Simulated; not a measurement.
# Optical spectrum of NbPC (model structure), level by level, part 2 of 2

Aim: to see which settings the spectrum of NbPC (model structure) depends on, and what each costs. The cell was made here by substitution or stacking, whether or not such a phase is known. It was built so: All As replaced by P and Si replaced by C in the P4/nmm structure of NbSiAs.

DFT, PBE, plane-wave PAW, default files, scalar-relativistic, independent-particle optical response without local fields.

So far. Step 4 (Spin-orbit coupling): The conductivity's main peak above 1 eV stays at 5.11 eV and the Drude plasma energy along the first axis goes from 4.15 to 4.11 eV, at 8.6 times the base run's time. Step 5 (Line shape, Fermi-Dirac derivative): The conductivity's main peak above 1 eV hardly moves (5.109 to 5.100 eV) and the Drude plasma energy along the first axis stays at 4.15 eV, at about the same cost.

## 6. All-electron LAPW

The same functional with all electrons and no frozen core.

This step: DFT, PBE, all-electron LAPW, scalar-relativistic, independent-particle optical response without local fields.

The input, input.yaml:

```yaml
crystal:
  lattice:
    - [3.213099531, 0.0, 0.0]
    - [0.0, 3.213099531, 0.0]
    - [0.0, 0.0, 7.1057955041]
  atoms:
    - { symbol: Nb, position: [0.0, 0.5, 0.7706457509] }
    - { symbol: Nb, position: [0.5, 0.0, 0.2293542491] }
    - { symbol: P, position: [0.0, 0.5, 0.3979645864] }
    - { symbol: P, position: [0.5, 0.0, 0.6020354136] }
    - { symbol: C, position: [0.5, 0.5, 0.0] }
    - { symbol: C, position: [0.0, 0.0, 0.0] }
kpoints:
  mp_grid: { grid: [9, 9, 4] }
scf:
  occupations: { method: fermi_dirac, width: 0.1 }
hamiltonian:
  xc: pbe
  pseudopotentials: { kind: all_electron, lapw: {} }
output:
  optics:
    e_range: [0, 20]
    de: 0.05
    sigma: 0.15
    drude_damping: 0.03
    nscf_kmesh: { grid: [13, 13, 6] }
    bands: { spectra_wanted_up_to: 20 }
```

Run with:

```sh
dft run input.yaml --threads 2 --pin off --max-ram 5120MiB --backend cpu --events-out ev --progress --plain --runs-dir out
```

Numbers of over 12 decimals in the logs are rounded to 6 here.

What it wrote:

```text
[...]
Crystal: 6 atoms, lattice volume = 73.360 Å³
Basis set: ecut = 320.206431 eV, 969 PW (Γ), exchange–correlation at level 2
Bands: 60, of which v1, the nominal top of the filled ones, is band 50 counted from 1 (49 counted from 0)
[...]
k-points: 45 of 324
[...]
SCF 1 converged in 15 iterations: F = -228582.854211 eV  dr2 = 6.38e-12
[...]
SCF converged after 15 iterations
Free energy (F): -228582.854211 eV
[...]
Fermi energy:    17.107178 eV
[...]
(head of the table of spectra)
# intraband_term = drude
# n_periodic_directions = 3
[...]
# f_sum_interband_n_eff(xx yy zz) = 40.934411 40.934411 41.329236
# fermi_ev = 17.096017
# fermi_mp_grid = 13 13 6
# fermi_mp_shift = 0 0 0
# occupation_method = fermi_dirac
# smearing_width_ev = 1e-1
# intraband_participation_number = 233.687332 of 1014 mesh points
# intraband_mesh_spread = 0.944626
# drude_damping_ev = 3e-2
[...]
# drude_plasma_energy_ev(xx yy zz) = 4.157127 4.157127 3.141230
# intraband_mesh_error_estimate(xx yy zz lowest highest) = +0.019261 +0.019261 +0.108493 +0.019261 +0.108493
# f_sum_intraband_n_eff(xx yy zz) = 0.919460 0.919460 0.524984
# f_sum_n_eff(xx yy zz) = 41.853871 41.853871 41.854220 of n_electrons = 100.000000
# n_bands = 105
# n_bands_set_by = photon_energy
# valid_up_to_ev = 32.704042
```

Wall time 4.8 min (2 threads of Arm Neoverse V1, shared host); peak memory 1.2 GiB; 9.5 min of CPU time.

Read-outs, printed or worked out from the files:

* Drude plasma energy, first axis: 4.157 eV
* bands summed: 105
* spectra valid up to: 32.70 eV
* electrons in the f-sum: 41.85

The sum runs over mesh points 0.15 Å⁻¹ apart with no interpolation, so peaks are partly noise of the mesh, and the Drude plasma energy, a sum over the Fermi surface, isn't converged.

The Im ε, E ∥ x or y has structure finer than the step of the table below, so its rows give means over 0.5 eV, whole bins alone (the curve runs from 0.3 to 20 eV). Peaks (eV: height): base run 1.80: 30.6, 4.25: 23.8; all-electron LAPW 1.80: 34.1, 3.15: 24.4, 4.15: 25.0.

The runs together, line E ∥ x or y. Table of Im ε, E ∥ x or y by photon energy; means over each step:

```
photon energy (eV)  base run  all-electron LAPW
               1.0      12.6               12.6
               1.5      18.8               18.3
               2.0      26.8               28.0
               2.5      18.1               17.5
               3.0      20.2               20.8
               3.5      21.7               20.8
               4.0      22.4               23.2
               4.5      22.5               21.8
               5.0      21.1               21.9
               5.5      17.6               16.7
               6.0      14.6               15.0
               6.5      11.7               11.5
               7.0      9.06               9.13
               7.5      7.70               7.74
               8.0      7.19               7.21
               8.5      5.33               5.25
               9.0      3.57               3.63
               9.5      2.99               3.01
              10.0      2.46               2.42
              10.5      2.11               2.19
              11.0      1.75               1.65
              11.5      1.35               1.38
              12.0      1.27               1.26
              12.5      1.54               1.57
              13.0      1.53               1.51
              13.5      1.67               1.69
              14.0      1.66               1.62
              14.5      1.43               1.47
              15.0      1.04               1.03
              15.5     0.813              0.792
              16.0     0.680              0.680
              16.5     0.600              0.612
              17.0     0.506              0.502
              17.5     0.461              0.470
              18.0     0.513              0.493
              18.5     0.516              0.528
              19.0     0.459              0.455
              19.5     0.396              0.402
```

The Drude plasma energy along the first axis hardly moves (4.153 to 4.157 eV), at 1.7 times the base run's time. Part of this change is the error of a sum at mesh points without interpolation, not the method.

## 7. The ladder

Times are for 2 threads of Arm Neoverse V1, shared host. Results by setting:

```csv
no.,run,"Drude plasma energy, first axis (eV)",time,memory (GiB)
1,spectrum,4.153,2.8 min,1.5
2,spin-orbit coupling,4.106,24 min,3.4
3,"line shape, Fermi-Dirac derivative",4.153,3.2 min,1.4
4,all-electron LAPW (k not converged),4.157,4.8 min,1.2
```

## 8. Outcome

* main peak of the optical conductivity above 1 eV, first axis: 5.11 eV
* Drude plasma energy, first axis: 4.15 eV

What this shows: The Drude plasma energy along the first axis moves most in “spin-orbit coupling” (-1 %). It changes by under 1 % in “all-electron LAPW” and “line shape, Fermi-Dirac derivative”. Along x the bare Drude plasma energy is 4.2 eV; Re ε first rises through zero at 0.88 eV, far lower, because interband transitions screen the carriers. Im ε is 13 there, so the loss peak at that energy is weak. In the base run ε includes the program's bounded estimate of what the bands above those summed add. The carriers' damping of 0.03 eV is typed, not computed; at 0.8 eV the carriers give 8 % of Im ε along the first axis; the rest comes from the sum over bands, which at low energy also holds close bands and the noise of the mesh. The Fermi-Dirac width of 0.1 eV acts as an electron temperature of 1200 K in the carriers' term.

[Logs are printed without paths, hosts, clocks, repeated set-up lines and the standing remarks that a program may print on its own settings, such as how far it seeks lower states.]

[Hosts, paths, dates, database ids (printed as entryN), source tags and the programs' standing remarks are cut or masked in the printed files.]
